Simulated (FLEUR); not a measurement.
# Collinear magnetic orders of Mn3ZnC with FLEUR

A self-consistent run ends on one state, which hangs on the start. Several orders of Mn3ZnC are started in FLEUR and their energies compared.

Main program and level: FLEUR MaX-R8.1; PBEsol; all-electron FLAPW, Dirac cores, scalar-relativistic bands.

This is a report of a sequence of runs, with most program output left out.

**1. Starting point**

The structure is cubic, space group Pm-3m (No. 221). The conventional cell has a = 3.876 Å, b = 3.876 Å, c = 3.876 Å, α = 90.00°, β = 90.00°, γ = 90.00°. Mn has 2 C at 1.94 Å and 8 Mn at 2.74 Å and 4 Zn at 2.74 Å nearest. Zn has 12 Mn at 2.74 Å nearest. Nearest to C lie 6 Mn at 1.94 Å. Farther neighbours are not listed.

Structure file:

```xyz
5
Lattice="3.8755 0.0000 0.0000 0.0000 3.8755 0.0000 0.0000 0.0000 3.8755" Properties=species:S:1:pos:R:3 pbc="T T T"
Mn    0.0000    1.9378    1.9378
Mn    1.9378    1.9378    0.0000
Mn    1.9378    0.0000    1.9378
Zn    0.0000    0.0000    0.0000
C     1.9378    1.9378    1.9378
```

The cell comes from a database of computed structures and need not be the stable phase.

**2. Start 1: ferro +++**

The parallel start is the test of whether parallel moments hold.

inpgen writes inp.xml from crystal.txt; cutoffs, mixing, functional, smearing and local orbitals are then set in the file. The k list default-1 (kpts.xml, not shown) is a Γ-centred 8×8×8 mesh; where the ranks do not divide the number of points, some are split in two of half the weight.

Input file inp.xml:

```
<?xml version="1.0" encoding="UTF-8" standalone="no"?>
<fleurInput fleurInputVersion="0.39">
   <comment>
      Mn3ZnC
   </comment>
   <calculationSetup>
      <cutoffs Kmax="4.4" Gmax="13.2" GmaxXC="13.2" numbands="0"/>
      <scfLoop itmax="90" minDistance="0.00002" maxIterBroyd="15" imix="Anderson" alpha="0.05" precondParam="0.0" spinf="2.0" sdNocoIR="T"/>
      <coreElectrons ctail="T" frcor="F" kcrel="0" coretail_lmax="0"/>
      <xcFunctional name="PBEs" relativisticCorrections="F"/>
      <magnetism jspins="2"/>
      <soc l_soc="F" theta="0.0" phi="0.0" spav="F"/>
      <expertModes spex="0" secvar="F"/>
      <geometryOptimization l_f="F" forcealpha="1.0" forcemix="BFGS" epsdisp="0.00001" epsforce="0.00001"/>
      <ldaU l_linMix="F" mixParam="0.05" spinf="1.0"/>
   </calculationSetup>
   <cell>
      <bzIntegration valenceElectrons="61.0" mode="hist" fermiSmearingEnergy="0.00110248">
         <kPointListSelection listName="default-1"/>
         <xi:include xmlns:xi="http://www.w3.org/2001/XInclude" href="kpts.xml"> </xi:include>
      </bzIntegration>
      <xi:include xmlns:xi="http://www.w3.org/2001/XInclude" href="sym.xml"> </xi:include>
      <bulkLattice scale="1.0">
         <bravaisMatrix>
            <row-1>    7.3237035157539099     0.0000000000000000     0.0000000000000000</row-1>
            <row-2>    0.0000000000000000     7.3237035157539099     0.0000000000000000</row-2>
            <row-3>    0.0000000000000000     0.0000000000000000     7.3237035157539099</row-3>
         </bravaisMatrix>
      </bulkLattice>
   </cell>
   <atomSpecies>
      <species name="Manganese 3.501" element="Mn" atomicNumber="25">
         <mtSphere radius="2.28" gridPoints="753" logIncrement="0.016"/>
         <atomicCutoffs lmax="8" lnonsphr="6"/>
         <electronConfig flipSpins="F">
            <coreConfig>(1s1/2) (2s1/2) (2p1/2) (2p3/2)</coreConfig>
            <valenceConfig>(3s1/2) (3p1/2) (3p3/2) (4s1/2) (3d3/2) (3d5/2)</valenceConfig>
            <stateOccupation state="(3d3/2)" spinUp="1.2505" spinDown="0.7495"/>
            <stateOccupation state="(3d5/2)" spinUp="3.0" spinDown="0.0"/>
         </electronConfig>
         <energyParameters s="4" p="4" d="3" f="4"/>
         <lo type="SCLO" l="0" n="3" eDeriv="0"/>
         <lo type="SCLO" l="1" n="3" eDeriv="0"/>
      </species>
      <species name="Zinc (Zn)" element="Zn" atomicNumber="30">
         <mtSphere radius="2.77" gridPoints="915" logIncrement="0.014"/>
         <atomicCutoffs lmax="10" lnonsphr="8"/>
         <electronConfig flipSpins="F">
            <coreConfig>(1s1/2) (2s1/2) (2p1/2) (2p3/2) (3s1/2) (3p1/2) (3p3/2)</coreConfig>
            <valenceConfig>(4s1/2) (3d3/2) (3d5/2)</valenceConfig>
         </electronConfig>
         <energyParameters s="4" p="4" d="3" f="4"/>
      </species>
      <species name="Carbon (C)" element="C" atomicNumber="6">
         <mtSphere radius="1.29" gridPoints="427" logIncrement="0.024"/>
         <atomicCutoffs lmax="6" lnonsphr="4"/>
         <electronConfig flipSpins="F">
            <coreConfig>(1s1/2)</coreConfig>
            <valenceConfig>(2s1/2) (2p1/2) (2p3/2)</valenceConfig>
            <stateOccupation state="(2p1/2)" spinUp="0.333333" spinDown="0.333333"/>
            <stateOccupation state="(2p3/2)" spinUp="0.666667" spinDown="0.666667"/>
         </electronConfig>
         <energyParameters s="2" p="2" d="3" f="4"/>
      </species>
   </atomSpecies>
   <atomGroups>
      <atomGroup species="Manganese 3.501">
         <relPos label="                   1">.0000000000 1.000/2.000 1.000/2.000</relPos>
         <relPos label="                   2">1.000/2.000 1.000/2.000 .0000000000</relPos>
         <relPos label="                   3">1.000/2.000 .0000000000 1.000/2.000</relPos>
         <force calculate="T" relaxXYZ="TTT"/>
      </atomGroup>
      <atomGroup species="Zinc (Zn)">
         <relPos label="                   4">.0000000000 .0000000000 .0000000000</relPos>
         <force calculate="T" relaxXYZ="TTT"/>
      </atomGroup>
      <atomGroup species="Carbon (C)">
         <relPos label="                   5">1.000/2.000 1.000/2.000 1.000/2.000</relPos>
         <force calculate="T" relaxXYZ="TTT"/>
      </atomGroup>
   </atomGroups>
   <output dos="F" band="F" slice="F">
      <bandDOS minEnergy="-.5*Htr" maxEnergy="0.5*Htr" sigma="0.015" storeEVData="T"/>
      <plotting iplot="0" polar="F">
         <plot TwoD="T" vec1="  1.0  0.0  0.0" vec2="  0.0  1.0  0.0" vec3="  0.0  0.0  1.0" zero="  0.0  0.0  0.0" file="plot"/>
      </plotting>
      <moessbauerParams electricFieldGradient="F" isomerShift="F" coreHyperfine="F" valenceHyperfine="F"/>
   </output>
</fleurInput>
```

Input file crystal.txt:

```
Mn3ZnC
&input film=F cartesian=F /
3.87553700000  0.00000000000  0.00000000000
0.00000000000  3.87553700000  0.00000000000
0.00000000000  0.00000000000  3.87553700000
1.8897261246
1.0 1.0 1.0

5
25 0.00000000000  0.50000000000  0.50000000000 : 3.501
25 0.50000000000  0.50000000000  0.00000000000 : 3.501
25 0.50000000000  0.00000000000  0.50000000000 : 3.501
30 0.00000000000  0.00000000000  0.00000000000
6 0.50000000000  0.50000000000  0.50000000000

&kpt div1=8 div2=8 div3=8 gamma=T /
```

Run with:

```
OMP_NUM_THREADS=1 inpgen -f crystal.txt > inpgen.log  # inp.xml is then edited as shown
OMP_NUM_THREADS=1 mpirun -n 4 fleur_MPI > fleur.log
```

Wall time 3.3 min (4 MPI ranks of Arm Neoverse N1, shared host); peak memory 0.3 GiB.

Spin moment in the muffin-tin sphere by atom:

```csv
atom,spin moment in the muffin-tin sphere (μB)
Mn1,2.37
Mn2,2.37
Mn3,2.37
Zn4,-0.11
C5,-0.12
```

Numbers from this step:

| Property | Result |
| --- | --- |
| free energy | -144365.2868 eV |
| program's band gap on this mesh (in a metal only a level spacing) | 0.007485 eV |
| magnetization | 6.956 μB |
| final state | ferromagnetic, with opposed induced moments |

After 26 cycles the largest moment stands at 2.37 μB.

**3. Order 2, typed as ferri ++-**

Reversing part of the moments tests the sign of the couplings between them.

inp.xml, as its differences from that of step 2:

```diff
@@ -44,2 +44,15 @@
       </species>
+      <species name="Manganese -3.501" element="Mn" atomicNumber="25">
+         <mtSphere radius="2.28" gridPoints="753" logIncrement="0.016"/>
+         <atomicCutoffs lmax="8" lnonsphr="6"/>
+         <electronConfig flipSpins="F">
+            <coreConfig>(1s1/2) (2s1/2) (2p1/2) (2p3/2)</coreConfig>
+            <valenceConfig>(3s1/2) (3p1/2) (3p3/2) (4s1/2) (3d3/2) (3d5/2)</valenceConfig>
+            <stateOccupation state="(3d3/2)" spinUp="0.7495" spinDown="1.2505"/>
+            <stateOccupation state="(3d5/2)" spinUp="0.0" spinDown="3.0"/>
+         </electronConfig>
+         <energyParameters s="4" p="4" d="3" f="4"/>
+         <lo type="SCLO" l="0" n="3" eDeriv="0"/>
+         <lo type="SCLO" l="1" n="3" eDeriv="0"/>
+      </species>
       <species name="Zinc (Zn)" element="Zn" atomicNumber="30">
@@ -69,2 +82,5 @@
          <relPos label="                   2">1.000/2.000 1.000/2.000 .0000000000</relPos>
+         <force calculate="T" relaxXYZ="TTT"/>
+      </atomGroup>
+      <atomGroup species="Manganese -3.501">
          <relPos label="                   3">1.000/2.000 .0000000000 1.000/2.000</relPos>
```

crystal.txt, as its differences from that of step 2:

```diff
@@ -11,3 +11,3 @@
 25 0.50000000000  0.50000000000  0.00000000000 : 3.501
-25 0.50000000000  0.00000000000  0.50000000000 : 3.501
+25 0.50000000000  0.00000000000  0.50000000000 : -3.501
 30 0.00000000000  0.00000000000  0.00000000000
```

The job ended after 19 min (4 MPI ranks; peak memory 0.38 GiB).

Spin moment in the muffin-tin sphere by atom:

```csv
atom,spin moment in the muffin-tin sphere (μB)
Mn1,1.65
Mn2,1.65
Mn3,-2.56
Zn4,-0.03
C5,-0.02
```

Read from the output:

| Quantity | Value |
| --- | --- |
| free energy | -144365.0654 eV |
| program's band gap on this mesh (in a metal only a level spacing) | 0.009574 eV |
| magnetization | 0.679 μB |
| final state | ferrimagnetic |

It lies 73.8 meV a seeded atom over the first start, and its largest moment is 2.56 μB against 2.37 μB.

**4. Start 3: no spin polarisation**

Without spin polarisation no moment can form, so the difference from the other runs is what forming moments gains.

inp.xml, as its differences from that of step 3:

```diff
@@ -10,3 +10,3 @@
       <xcFunctional name="PBEs" relativisticCorrections="F"/>
-      <magnetism jspins="2"/>
+      <magnetism jspins="1"/>
       <soc l_soc="F" theta="0.0" phi="0.0" spav="F"/>
@@ -31,3 +31,3 @@
    <atomSpecies>
-      <species name="Manganese 3.501" element="Mn" atomicNumber="25">
+      <species name="Manganese (Mn)" element="Mn" atomicNumber="25">
          <mtSphere radius="2.28" gridPoints="753" logIncrement="0.016"/>
@@ -37,17 +37,4 @@
             <valenceConfig>(3s1/2) (3p1/2) (3p3/2) (4s1/2) (3d3/2) (3d5/2)</valenceConfig>
-            <stateOccupation state="(3d3/2)" spinUp="1.2505" spinDown="0.7495"/>
-            <stateOccupation state="(3d5/2)" spinUp="3.0" spinDown="0.0"/>
-         </electronConfig>
-         <energyParameters s="4" p="4" d="3" f="4"/>
-         <lo type="SCLO" l="0" n="3" eDeriv="0"/>
-         <lo type="SCLO" l="1" n="3" eDeriv="0"/>
-      </species>
-      <species name="Manganese -3.501" element="Mn" atomicNumber="25">
-         <mtSphere radius="2.28" gridPoints="753" logIncrement="0.016"/>
-         <atomicCutoffs lmax="8" lnonsphr="6"/>
-         <electronConfig flipSpins="F">
-            <coreConfig>(1s1/2) (2s1/2) (2p1/2) (2p3/2)</coreConfig>
-            <valenceConfig>(3s1/2) (3p1/2) (3p3/2) (4s1/2) (3d3/2) (3d5/2)</valenceConfig>
-            <stateOccupation state="(3d3/2)" spinUp="0.7495" spinDown="1.2505"/>
-            <stateOccupation state="(3d5/2)" spinUp="0.0" spinDown="3.0"/>
+            <stateOccupation state="(3d3/2)" spinUp="1.000000" spinDown="1.000000"/>
+            <stateOccupation state="(3d5/2)" spinUp="1.500000" spinDown="1.500000"/>
          </electronConfig>
@@ -79,8 +66,5 @@
    <atomGroups>
-      <atomGroup species="Manganese 3.501">
+      <atomGroup species="Manganese (Mn)">
          <relPos label="                   1">.0000000000 1.000/2.000 1.000/2.000</relPos>
          <relPos label="                   2">1.000/2.000 1.000/2.000 .0000000000</relPos>
-         <force calculate="T" relaxXYZ="TTT"/>
-      </atomGroup>
-      <atomGroup species="Manganese -3.501">
          <relPos label="                   3">1.000/2.000 .0000000000 1.000/2.000</relPos>
```

Input file crystal.txt:

```
Mn3ZnC
&input film=F cartesian=F /
3.87553700000  0.00000000000  0.00000000000
0.00000000000  3.87553700000  0.00000000000
0.00000000000  0.00000000000  3.87553700000
1.8897261246
1.0 1.0 1.0

5
25 0.00000000000  0.50000000000  0.50000000000
25 0.50000000000  0.50000000000  0.00000000000
25 0.50000000000  0.00000000000  0.50000000000
30 0.00000000000  0.00000000000  0.00000000000
6 0.50000000000  0.50000000000  0.50000000000

&kpt div1=8 div2=8 div3=8 gamma=T /
```

Run time: 67 s. Hardware: 4 MPI ranks; peak memory 0.25 GiB.

This step gave:

| Item | Value |
| --- | --- |
| free energy | -144364.4560 eV |
| program's band gap on this mesh (in a metal only a level spacing) | 0.001498 eV |
| final state | non-magnetic (no spin polarisation) |

It lies 277 meV a seeded atom over the first start.

**5. The states side by side**

Free energies are divided by the number of seeded atoms.

Orders:

```csv
start,final state,typed order kept,energy over the lowest (meV a seeded atom),largest sphere moment (μB),net moment (μB a primitive cell),mesh matched,CPU time (s)
ferro +++,"ferromagnetic, with opposed induced moments",yes,0,2.373,6.956,yes,668.9
ferri ++-,ferrimagnetic,yes,73.8,2.56,0.679,yes,3808
no spin polarisation,non-magnetic,-,276.9,0,0,yes,262.4
```

**6. Outcome**

| Property | Result |
| --- | --- |
| lowest state found | ferromagnetic (typed ferro +++) |
| largest site spin moment | 2.37 μB |
| next finished state | ferrimagnetic, 73.8 meV a seeded atom higher |
| energy gained by spin polarisation | 277 meV a seeded atom |

The lowest state found is ferromagnetic, reached from the start ferro +++, with moments up to 2.37 μB. The next finished state costs 74 meV a seeded atom. This is the lowest of 3 finished starts, no proof of the ground state.

[Logs and program files are shortened in this print: banners, set-up blocks, solver, clock and traceback lines can be left out without a mark of their own.]

[Logs are printed without paths, hosts, clocks, repeated set-up lines and the standing remarks that a program may print on its own settings, such as how far it seeks lower states.]

[Hosts, paths, dates, database ids (printed as entryN), source tags and the programs' standing remarks are cut or masked in the printed files.]

[Where a cell is said to come from a database of computed structures, the database is the Materials Project.]
